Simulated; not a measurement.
## GaS (P6_3/mmc): how G0W0 depends on its starting point

How much of the starting functional survives in the G0W0 gap of GaS (P6_3/mmc)?

Program: an electronic-structure code. Level of theory: G0W0 on several functionals, plane waves, PAW. Results are calculated unless marked as measured.

In doubt: masses and optical values from hybrid runs of this build are listed as unsure (step 4), which bears on the screening that GW takes from such a start.

## Step 1: The starting structure

Symmetry: P6_3/mmc, No. 194, hexagonal system. Conventional cell: a = 3.585 Å, b = 3.585 Å, c = 15.500 Å, α = 90.00°, β = 90.00°, γ = 120.00°. Nearest to Ga lie 3 S at 2.34 Å and 1 Ga at 2.48 Å. S has 3 Ga at 2.34 Å nearest. Farther neighbours and most contacts between anions are not listed.

As a file:

```cif
data_structure
_symmetry_space_group_name_H-M 'P6_3/mmc'
_symmetry_Int_Tables_number 194
_cell_length_a 3.5850
_cell_length_b 3.5850
_cell_length_c 15.5000
_cell_angle_alpha 90.000
_cell_angle_beta 90.000
_cell_angle_gamma 120.000
_cell_volume 172.52
loop_
_atom_site_label
_atom_site_type_symbol
_atom_site_symmetry_multiplicity
_atom_site_Wyckoff_symbol
_atom_site_fract_x
_atom_site_fract_y
_atom_site_fract_z
_atom_site_occupancy
Ga1 Ga 4 f 0.33333 0.66667 0.17000 1
S1 S 4 f 0.33333 0.66667 0.60000 1
```

The cell and positions come from the Crystallography Open Database and are kept as given unless a step says otherwise. The default PAW set here is soft_2. Its files were made with PBE.

## Step 2: G0W0 on PBEsol

G0W0 replaces the xc potential by the self-energy, built once from these orbitals. Only a window of levels is corrected, while the sums run over the empty bands that the input names.

This step: G0W0 on PBEsol, plane waves, PAW.

Input file input.yaml:

```yaml
crystal:
  lattice:
    - [3.585, 0.0, 0.0]
    - [-1.7925, 3.1047010726, 0.0]
    - [0.0, 0.0, 15.5]
  atoms:
    - { symbol: Ga, position: [0.3333333333, 0.6666666667, 0.17] }
    - { symbol: Ga, position: [0.6666666667, 0.3333333333, 0.67] }
    - { symbol: Ga, position: [0.3333333333, 0.6666666667, 0.33] }
    - { symbol: Ga, position: [0.6666666667, 0.3333333333, 0.83] }
    - { symbol: S, position: [0.3333333333, 0.6666666667, 0.6] }
    - { symbol: S, position: [0.6666666667, 0.3333333333, 0.1] }
    - { symbol: S, position: [0.3333333333, 0.6666666667, 0.9] }
    - { symbol: S, position: [0.6666666667, 0.3333333333, 0.4] }
kpoints:
  mp_grid: { grid: [6, 6, 2] }
hamiltonian:
  xc: pbesol
scf:
  occupations: { method: fixed }
gw:
  n_empty_bands: 1278
  ecut_chi: 220.0
  qp_bands: [v2, c2]
  qp_kpoints: band_edges
  screening: { model: contour_deformation }
```

The run is started by

```
$ dft run input.yaml --threads 3 --pin off --max-ram 64512MiB --backend cuda --events-out ev --progress --plain --runs-dir out --devices 1 --max-vram 24GiB  # rebuilt from the run's record
```

Numbers of over 12 decimals in the logs are rounded to 6 here.

Log:

```text
GPUs: using 1 of 1 available (devices: 1).
Engine: dft, x86_64-unknown-linux-gnu
Pseudopotentials: kind: paw
Pseudopotential: Ga, paw, valence charge 13, recommended cutoff 420 eV (normal), Ga.paw
Pseudopotential: S, paw, valence charge 6, recommended cutoff 420 eV (normal), S.paw
Functional definition: PBEsol
  exchange = pbesol_x
  correlation = pbesol_c
device memory: the entry about to start is reckoned to put 2.5 GiB on a device that reports 40.1 GiB free (of which the cap on the GPU budget leaves the run 24.0 GiB)
GPU FFT provider: cuFFT
GPU libraries: cuBLAS 13.8.2, cuFFT 12.4.0, cuSOLVER 12.3.4
Crystal: 8 atoms, lattice volume = 172.520 Å³
Basis set: ecut = 420 eV, 3333 PW (Γ)
Bands: 46, of which v1, the nominal top of the filled ones, is band 38 counted from 1 (37 counted from 0)
Symmetry: 24 space group operations
Space group: P63/mmc (ITA 194), of the structure as read, at distance tolerance 5.6e-5 Å
k-points: 14 of 72
Non-local potential: Ga, projectors of the file, l = 0: 2, l = 1: 2, l = 2: 3, l = 3: 1
Non-local potential: S, projectors of the file, l = 0: 2, l = 1: 2, l = 2: 2
PAW form: soft (Blöchl's): semilocal exchange-correlation on the pseudo side does not see the compensation charge
PAW frozen core: Ga, regenerated for the run's functional, and the local potential with it (the file was generated under x = pbe(κ = 0.804, μ = 0.219515), c = pbe(β = 0.066725))
PAW frozen core: S, regenerated for the run's functional, and the local potential with it (the file was generated under x = pbe(κ = 0.804, μ = 0.219515), c = pbe(β = 0.066725))
PAW one-centre angular grid: Ga, 590 points (default); XC on 64 Gauss nodes
PAW one-centre angular grid: S, 110 points (default); XC on 64 Gauss nodes
Initial density: superposition of atomic densities (neutral atoms: chi_scale 0, normalization atom), corrected by the library's trained network
Initial wavefunctions: pseudopotential atomic-orbital guess
GPU buffer pool allocated for 62208 grid points (all kernels)
GPU transforms: local potential and band sums: pruned to the plane-wave sphere, on 24×24×108
Functional: x = pbesol(κ = 0.804, μ = 0.123457), c = pbesol(β = 0.046)
SCF iter   1: F=—  HF=-18517.632264 eV  |F-HF|=—  |Δ(HF+E_count)|=         —  Δρ=4.98e-3  dr2=7.44e-2  ethr=1.77e-3  ⟨swp⟩=4.6  Hψ=2083  notcnv=0  defer=73
preconditioner: auto → Resta (q_TF=auto, 2.380 Å⁻¹)  ε∞=4.1  [insulator: Δε(μ)=1.399 eV  Ē_g=14.066 eV  n_scr=52 (ndim 8)  ℏωp=24.6 eV  f_vac=0.035  ε∞_Penn≈4.1]
SCF iter   2: F=—  HF=-18517.615382 eV  |F-HF|=—  |Δ(HF+E_count)|=   1.69e-2  Δρ=1.61e-3  dr2=5.68e-3  ethr=9.79e-5  ⟨swp⟩=2.4  Hψ=958  notcnv=0  defer=84
SCF iter   3: F=—  HF=-18517.614519 eV  |F-HF|=—  |Δ(HF+E_count)|=   8.63e-4  Δρ=6.19e-4  dr2=8.04e-4  ethr=7.48e-6  ⟨swp⟩=2.0  Hψ=804  notcnv=0  defer=84
SCF iter   4: F=—  HF=-18517.614566 eV  |F-HF|=—  |Δ(HF+E_count)|=   4.65e-5  Δρ=1.73e-4  dr2=4.03e-5  ethr=1.06e-6  ⟨swp⟩=2.0  Hψ=1091  notcnv=0  defer=84
SCF iter   5: F=—  HF=-18517.614562 eV  |F-HF|=—  |Δ(HF+E_count)|=   3.71e-6  Δρ=7.06e-5  dr2=1.11e-5  ethr=5.31e-8  ⟨swp⟩=2.0  Hψ=1123  notcnv=0  defer=53
SCF iter   6: F=—  HF=-18517.614564 eV  |F-HF|=—  |Δ(HF+E_count)|=   1.69e-6  Δρ=2.53e-5  dr2=1.59e-6  ethr=1.46e-8  ⟨swp⟩=2.0  Hψ=1110  notcnv=0  defer=53
SCF iter   7: F=-18517.614565 eV  HF=-18517.614565 eV  |F-HF|=9.10e-8  |Δ(HF+E_count)|=   1.23e-6  Δρ=5.13e-6  dr2=7.64e-8  ethr=1.32e-10  ⟨swp⟩=7.8  Hψ=2723  notcnv=0
SCF 1 converged in 7 iterations: F = -18517.614565 eV  dr2 = 7.64e-8
  greatest PAW one-centre occupation: 0.995 electrons in one spin orbital (limit 2), on the Ga atom at site 2 (counted from 0), in its partial waves of l = 2
device memory: the entry about to start is reckoned to put 3.1 GiB (of the 3.2 GiB reckoned in all, the device holds 0.1 GiB already) on a device that reports 40.0 GiB free (of which the cap on the GPU budget leaves the run 24.0 GiB)
NSCF: frozen V_eff on 14 k-points
the band table was solved once the SCF had ended and its energy, with any forces and stress, was formed, with the checks that follow a solve (2676 applications of the Hamiltonian). They found nothing against the state; the energy, forces and stress were not computed again (output.eigenvalues in the input reference)
device memory: the entry about to start is reckoned to put 7.8 GiB on a device that reports 40.1 GiB free (of which the cap on the GPU budget leaves the run 24.0 GiB)
NSCF: frozen V_eff on 14 k-points
G₀W₀ screening: q 1/14
[... further progress lines ...]
SCF converged after 7 iterations
Free energy (F): -18517.614565 eV
Harris-Foulkes:  -18517.614565 eV  (|F-HF|=9.10e-8)
Internal energy: -18517.614565 eV  (E = F + TS)
E sigma→0 (E₀):  -18517.614565 eV
Fermi energy:    6.263908 eV
--- Per-component energies (eV) ---
  E_band       = -323.544206
  E_kinetic    = 887.246038
  E_local      = -9996.424882  (includes V_loc(G=0)·N_el)
  E_nonlocal   = 1820.589922
  E_hartree    = 4606.367161
  E_xc         = -656.703869
  E_vxc        = -579.475738  (∫ρ·V_xc dr)
  E_paw        = -10136.615413  (= ΣΔE_a)
  E_vpaw       = -1668.232695  (= ΣTr[D̂ρ^β])
  E_aug_tail   = -0.000447  (compensation charges beyond the density's cutoff)
  E_ewald      = -5045.772784
  E_core_change = 3.699709  (= ΣΔE_core)
  E_smearing   = -0.000000  (= −TS)
  E_closure    = 0.000000  (closes the sum)
  Σ components = -18517.614565   (vs F -18517.614565, Δ=0.00e0)
--- Band table (eV; the first three rows and the last of 14) ---
  k-point 0: bands = [... 34 lower, 4.7668, 4.8356, 4.8356, 6.2639, 7.7991, 8.5170, 8.9770, 9.1912, ... 4 higher]
  k-point 1: bands = [... 34 lower, 4.8051, 4.8051, 5.5094, 5.5094, 8.2582, 8.2582, 9.0649, 9.0649, ... 4 higher]
  k-point 2: bands = [... 34 lower, 4.3538, 4.4916, 5.1597, 6.0487, 8.9199, 9.2018, 9.2562, 9.5417, ... 4 higher]
  k-point 13: bands = [... 34 lower, 3.6900, 3.6900, 4.4140, 4.4140, 8.1585, 8.1585, 9.2594, 9.2594, ... 4 higher]
--- G₀W₀: contour deformation, 7 samples at zero and on the imaginary axis and 1 off it, 72 q-points, 1278 empty bands' worth ---
  eigenvalues of the whole cell's RPA ε∞ on this k-mesh (on a slab, of 1 + 4πα/V) = 5.5772, 7.0906, 7.0906; static W/v taken at q = 0 is 0.144729
  gw.qp_kpoints: band_edges: 11 of 14 stored k-points solved, in 1 pass; an edge of the gap read off the rows below is read off those points alone
    valence top: of the k-points left out ik 9 came nearest to being solved in a further pass, in band 38 (counted from 1, as in the quasiparticle table): it holds the edge there only if its correction is more favourable than any solved in that band by at least 0.817 eV; those differ by 0.077 eV
    conduction bottom: of the k-points left out ik 10 came nearest to being solved in a further pass, in band 39 (counted from 1, as in the quasiparticle table): it holds the edge there only if its correction is more favourable than any solved in that band by at least 0.749 eV; those differ by 0.165 eV
    ik  band        ε_KS         Σx   Σc(E_QP)       V_xc       Z   E_QP_lin       E_QP  E_QP is
     0    37      4.8356   -19.2271     1.7867   -16.6015  0.7554     3.9866     3.9967  root
     0    38      6.2639   -17.4821     1.1624   -15.5132  0.7626     5.4503     5.4574  root
     0    39      7.7991   -10.4548    -4.1329   -14.8579  0.7876     8.0700     8.0693  root
     0    40      8.5170   -10.5278    -4.3082   -15.1529  0.7779     8.8350     8.8338  root
     1    37      5.5094   -16.6504     1.2217   -14.6371  0.7614     4.7091     4.7178  root
     1    38      5.5094   -16.6504     1.2217   -14.6371  0.7614     4.7091     4.7178  root
     1    39      8.2582   -10.8426    -4.1242   -15.2325  0.7803     8.5247     8.5240  root
     1    40      8.2582   -10.8426    -4.1242   -15.2325  0.7803     8.5247     8.5240  root
     2    37      5.1597   -16.3089     1.4713   -13.9909  0.7606     4.3011     4.3131  root
     2    38      6.0487   -17.3950     1.2452   -15.3290  0.7622     5.2199     5.2280  root
     2    39      8.9199   -10.7599    -4.3637   -15.4399  0.7747     9.2375     9.2362  root
     2    40      9.2018   -10.6869    -4.4934   -15.5323  0.7693     9.5556     9.5539  root
     3    37      5.6691   -17.0347     1.3442   -14.8605  0.7614     4.8298     4.8391  root
     3    38      5.6691   -17.0347     1.3442   -14.8605  0.7614     4.8298     4.8391  root
     3    39      9.0444   -10.4972    -4.3922   -15.2139  0.7738     9.3703     9.3689  root
     3    40      9.0444   -10.4972    -4.3922   -15.2139  0.7738     9.3703     9.3689  root
     4    37      5.0504   -16.4602     1.4248   -14.2024  0.7598     4.2063     4.2174  root
     4    38      5.1488   -16.6649     1.4060   -14.4071  0.7618     4.2862     4.2970  root
     4    39      7.9671    -7.5048    -3.8653   -11.5846  0.7951     8.1822     8.1817  root
     4    40      8.4444    -9.5206    -4.1911   -14.0250  0.7837     8.7588     8.7577  root
     5    37      5.1137   -16.6160     1.4209   -14.3539  0.7605     4.2616     4.2725  root
     5    38      5.1137   -16.6160     1.4209   -14.3539  0.7605     4.2616     4.2725  root
     5    39      8.2147    -7.8877    -3.9241   -12.0382  0.7910     8.4415     8.4410  root
     5    40      8.2147    -7.8877    -3.9241   -12.0382  0.7910     8.4415     8.4410  root
[...]
12    37      4.2888   -15.9568     1.4519   -13.6424  0.7633     3.4140     3.4264  root
    12    38      4.2888   -15.9568     1.4519   -13.6424  0.7633     3.4140     3.4264  root
    12    39      7.9238    -6.9363    -3.6214   -10.7168  0.7940     8.0831     8.0828  root
    12    40      8.4682    -7.7065    -3.7722   -11.6592  0.7853     8.6491     8.6487  root
    13    37      4.4140   -16.6181     1.6003   -14.1495  0.7581     3.5332     3.5459  root
    13    38      4.4140   -16.6181     1.6003   -14.1495  0.7581     3.5332     3.5459  root
    13    39      8.1585    -7.2125    -3.6855   -11.0660  0.7908     8.3267     8.3264  root
    13    40      8.1585    -7.2125    -3.6855   -11.0660  0.7908     8.3267     8.3264  root
```

Wall time 2.1 min (1 × NVIDIA H100 80GB HBM3 (shared by 3 runs) with 3 threads of AMD EPYC 7R13 (Zen 3), shared host); peak memory 5.7 GiB.

The column dr2 measures how far the density is from self-consistency, as an energy; F and HF (Harris–Foulkes) agree once it is small.

This step gave:

```yaml
bands_summed: 1316
rpa_eps_infinity_on_this_mesh_eigenvalues: 5.577, 7.091, 7.091
plane_waves_in_the_screening_matrix: 1327
q_points_in_the_mesh: 72
g0w0_gap_on_the_mesh: 2.440 eV
k_of_the_valence_top: 0, 0, 0
k_of_the_conduction_bottom: 0, -0.5, 0
starting_gap_on_the_mesh: 1.461 eV
z_at_the_valence_top: 0.7626
z_at_the_conduction_bottom: 0.7925
least_direct_g0w0_gap_on_the_computed_points: 2.612 eV
```

The gap on the mesh goes from 1.46 eV to 2.44 eV, a correction of +0.98 eV. Between the two edge states, bare exchange in place of the xc potential would open the gap by 5.82 eV, and correlation takes back 4.84 eV.

## Step 3: G0W0 on PBE

One-shot GW remembers its start. Another functional's orbitals and levels show by how much.

This step: G0W0 on PBE, plane waves, PAW.

Changes to input.yaml since step 2:

```diff
@@ -17,3 +17,3 @@
 hamiltonian:
-  xc: pbesol
+  xc: pbe
 scf:
```

Log:

```text
GPUs: using 1 of 1 available (devices: 1).
[...]
GPU FFT provider: cuFFT
GPU libraries: cuBLAS 13.8.2, cuFFT 12.4.0, cuSOLVER 12.3.4
Crystal: 8 atoms, lattice volume = 172.520 Å³
Basis set: ecut = 420 eV, 3333 PW (Γ)
Bands: 46, of which v1, the nominal top of the filled ones, is band 38 counted from 1 (37 counted from 0)
[... 1 set-up line as in the run before ...]
[...]
k-points: 14 of 72
[...]
GPU buffer pool allocated for 62208 grid points (all kernels)
[...]
SCF iter   1: F=—  HF=-18745.454838 eV  |F-HF|=—  |Δ(HF+E_count)|=         —  Δρ=1.20e-3  dr2=2.10e-3  ethr=1.77e-3  ⟨swp⟩=4.6  Hψ=2102  notcnv=0  defer=70
[...]
SCF iter   6: F=-18745.455248 eV  HF=-18745.455248 eV  |F-HF|=1.19e-7  |Δ(HF+E_count)|=   1.83e-6  Δρ=6.23e-6  dr2=8.73e-8  ethr=1.32e-10  ⟨swp⟩=7.9  Hψ=2454  notcnv=0
SCF 1 converged in 6 iterations: F = -18745.455248 eV  dr2 = 8.73e-8
[...]
NSCF: frozen V_eff on 14 k-points
[...]
G₀W₀ screening: q 1/14
[... further progress lines ...]
SCF converged after 6 iterations
Free energy (F): -18745.455248 eV
[...]
Internal energy: -18745.455248 eV  (E = F + TS)
E sigma→0 (E₀):  -18745.455248 eV
Fermi energy:    6.352174 eV
[...]
--- Band table (eV; the first three rows and the last of 14) ---
  k-point 0: bands = [... 34 lower, 4.9021, 4.9269, 4.9269, 6.3522, 7.9957, 8.6947, 9.1915, 9.4005, ... 4 higher]
  k-point 1: bands = [... 34 lower, 4.8968, 4.8968, 5.6258, 5.6258, 8.4362, 8.4362, 9.2779, 9.2779, ... 4 higher]
  k-point 2: bands = [... 34 lower, 4.4525, 4.5880, 5.2769, 6.1373, 9.0819, 9.3544, 9.4471, 9.7249, ... 4 higher]
  k-point 13: bands = [... 34 lower, 3.8033, 3.8033, 4.5171, 4.5171, 8.3517, 8.3517, 9.4114, 9.4114, ... 4 higher]
[...]
0    37      4.9269   -19.2720     1.8048   -16.6147  0.7565     4.0641     4.0744  root
     0    38      6.3522   -17.5461     1.1909   -15.5215  0.7639     5.5109     5.5185  root
     0    39      7.9957   -10.4477    -4.1228   -14.7564  0.7888     8.1818     8.1815  root
     0    40      8.6947   -10.5467    -4.2913   -15.0891  0.7793     8.9464     8.9457  root
     1    37      5.6258   -16.7470     1.2631   -14.6354  0.7627     4.7671     4.7773  root
     1    38      5.6258   -16.7470     1.2631   -14.6354  0.7627     4.7671     4.7773  root
     1    39      8.4362   -10.8221    -4.1219   -15.1455  0.7818     8.6382     8.6378  root
     1    40      8.4362   -10.8221    -4.1219   -15.1455  0.7818     8.6382     8.6378  root
[...]
13    37      4.5171   -16.6499     1.6206   -14.0947  0.7597     3.5682     3.5826  root
    13    38      4.5171   -16.6499     1.6206   -14.0947  0.7597     3.5682     3.5826  root
    13    39      8.3517    -7.2154    -3.6547   -10.9147  0.7921     8.3962     8.3962  root
    13    40      8.3517    -7.2154    -3.6547   -10.9147  0.7921     8.3962     8.3962  root
```

Run time: 85 s. Hardware: 1 × NVIDIA H100 80GB HBM3 (shared by 3 runs) with 3 threads; peak memory 5.7 GiB.

This step gave:

| Quantity | Value |
| --- | --- |
| bands summed | 1316 |
| RPA ε∞ on this mesh (eigenvalues) | 5.329, 6.815, 6.815 |
| plane waves in the screening matrix | 1327 |
| q-points in the mesh | 72 |
| G0W0 gap on the mesh | 2.458 eV |
| k of the valence top | 0, 0, 0 |
| k of the conduction bottom | 0, -0.5, 0 |
| starting gap on the mesh | 1.576 eV |
| Z at the valence top | 0.7639 |
| Z at the conduction bottom | 0.7940 |
| least direct G0W0 gap on the computed points | 2.663 eV |

Against the run with 6×6×2 mesh, 1278 empty bands, screening to 220 eV on PBEsol, the gap moves by +0.018 eV, while the start moved by +0.11 eV.

## Step 4: G0W0 on HSE06

This step: G0W0 on HSE06, plane waves, PAW.

Changes to input.yaml since step 3:

```diff
@@ -17,3 +17,3 @@
 hamiltonian:
-  xc: pbe
+  xc: hse06
 scf:
```

Log:

```text
GPUs: using 1 of 1 available (devices: 1).
[...]
davidson cushion auto → on  (no smearing: the cushion is to keep the highest requested band from converging to the state above it; pin scf.eigensolver.cushion to override)
[...]
GPU FFT provider: cuFFT
GPU libraries: cuBLAS 13.8.2, cuFFT 12.4.0, cuSOLVER 12.3.4
Crystal: 8 atoms, lattice volume = 172.520 Å³
Basis set: ecut = 420 eV, 3333 PW (Γ)
[...]
1    39      8.9138   -10.2632    -4.1015   -14.3597  0.8083     8.9087     8.9087  root
     1    40      8.9138   -10.2632    -4.1015   -14.3597  0.8083     8.9087     8.9087  root
[...]
13    37      3.8976   -16.4370     1.3942   -14.4568  0.7904     3.3078     3.3116  root
    13    38      3.8976   -16.4370     1.3942   -14.4568  0.7904     3.3078     3.3116  root
    13    39      8.5364    -6.8223    -3.5402   -10.3500  0.8167     8.5239     8.5239  root
    13    40      8.5364    -6.8223    -3.5402   -10.3500  0.8167     8.5239     8.5239  root
[key lines of the parts left out:]
Free energy (F): -18749.845900 eV
Fermi energy:    5.853151 eV
```

Run time: 6.4 min. Hardware: 1 × NVIDIA H100 80GB HBM3 (shared by 3 runs) with 3 threads; peak memory 6.3 GiB; 8.3 min of CPU time.

This step gave:

* bands summed: 1316
* RPA ε∞ on this mesh (eigenvalues): 4.344, 5.443, 5.443
* plane waves in the screening matrix: 1327
* G0W0 gap on the mesh: 2.802 eV
* k of the valence top: 0, 0, 0
* k of the conduction bottom: 0, -0.5, 0
* starting gap on the mesh: 2.275 eV
* least direct G0W0 gap on the computed points: 3.140 eV

Against the run with 6×6×2 mesh, 1278 empty bands, screening to 220 eV on PBE, the gap moves by +0.34 eV, while the start moved by +0.70 eV.

## Step 5: The starts together

All on the 6×6×2 mesh with 1278 empty bands and screening to 220 eV. Times are wall times on 1 × NVIDIA H100 80GB HBM3 (shared by 3 runs) with 3 threads of AMD EPYC 7R13 (Zen 3), shared host, good to a factor of about two.

| start | starting gap (eV) | shift (eV) | G0W0 gap (eV) | RPA ε∞ (harmonic mean) | Z (valence, conduction) | time |
| --- | --- | --- | --- | --- | --- | --- |
| PBEsol | 1.46 | +0.98 | 2.44 | 6.50 | 0.76, 0.79 | 2.1 min |
| PBE | 1.58 | +0.88 | 2.46 | 6.24 | 0.76, 0.79 | 85 s |
| HSE06 | 2.28 | +0.53 | 2.80 | 5.02 | 0.79, 0.82 | 6.4 min |

The parts of the quasiparticle energy at the two band edges (eV; QP = start + Σx + Σc − Vxc):

| run | edge | start | Σx | Σc | Vxc | Z | QP |
| --- | --- | --- | --- | --- | --- | --- | --- |
| PBEsol | valence top | 6.26 | -17.48 | 1.16 | -15.51 | 0.76 | 5.46 |
| PBEsol | conduction bottom | 7.73 | -8.14 | -3.68 | -11.99 | 0.79 | 7.90 |
| PBE | valence top | 6.35 | -17.55 | 1.19 | -15.52 | 0.76 | 5.52 |
| PBE | conduction bottom | 7.93 | -8.09 | -3.65 | -11.79 | 0.79 | 7.98 |
| HSE06 | valence top | 5.85 | -17.49 | 1.11 | -15.84 | 0.79 | 5.31 |
| HSE06 | conduction bottom | 8.13 | -7.64 | -3.55 | -11.18 | 0.82 | 8.11 |

For a hybrid start, Vxc holds its share of exact exchange.

## Step 6: Outcome

```
G0W0@PBEsol  : 2.44 eV (start 1.46 eV)
G0W0@PBE     : 2.46 eV (start 1.58 eV)
G0W0@HSE06   : 2.80 eV (start 2.28 eV)
known limits : not at the basis limit; no spin-orbit coupling
```

The starting gaps span 0.81 eV and the G0W0 gaps 0.36 eV. Between PBEsol and HSE06, 0.36 eV of the 0.81 eV survives, 45 %. HSE06 screens less than PBEsol (ε∞ 5.02 against 6.50). Of the 0.36 eV by which its G0W0 gap is higher, the correlation part gives +0.17 eV, and exchange with the one-particle terms, which follow the orbitals, +0.19 eV. The smallest correction, +0.53 eV, is on HSE06, the start nearest to reproducing itself. Bands and cutoff are finite, so the gap is not at the basis limit. The miss can reach some tenths of an eV and take either sign; the mesh is an error of its own. The many-body steps are scalar-relativistic: spin-orbit coupling is not in them.

[Paths, hosts, dates, memory and timing lines, banners, echoed tables and standing remarks are left out of the program output.]

[Logs are printed without paths, hosts, clocks, repeated set-up lines and the standing remarks that a program may print on its own settings, such as how far it seeks lower states.]

[Runs of the session that timed out or met a known fault of the program may be left out.]

[Cells called generated may have been cut or substituted from an entry of the Crystallography Open Database or the Materials Project.]

[Hosts, paths, dates, database ids (printed as entryN), source tags and the programs' standing remarks are cut or masked in the printed files.]
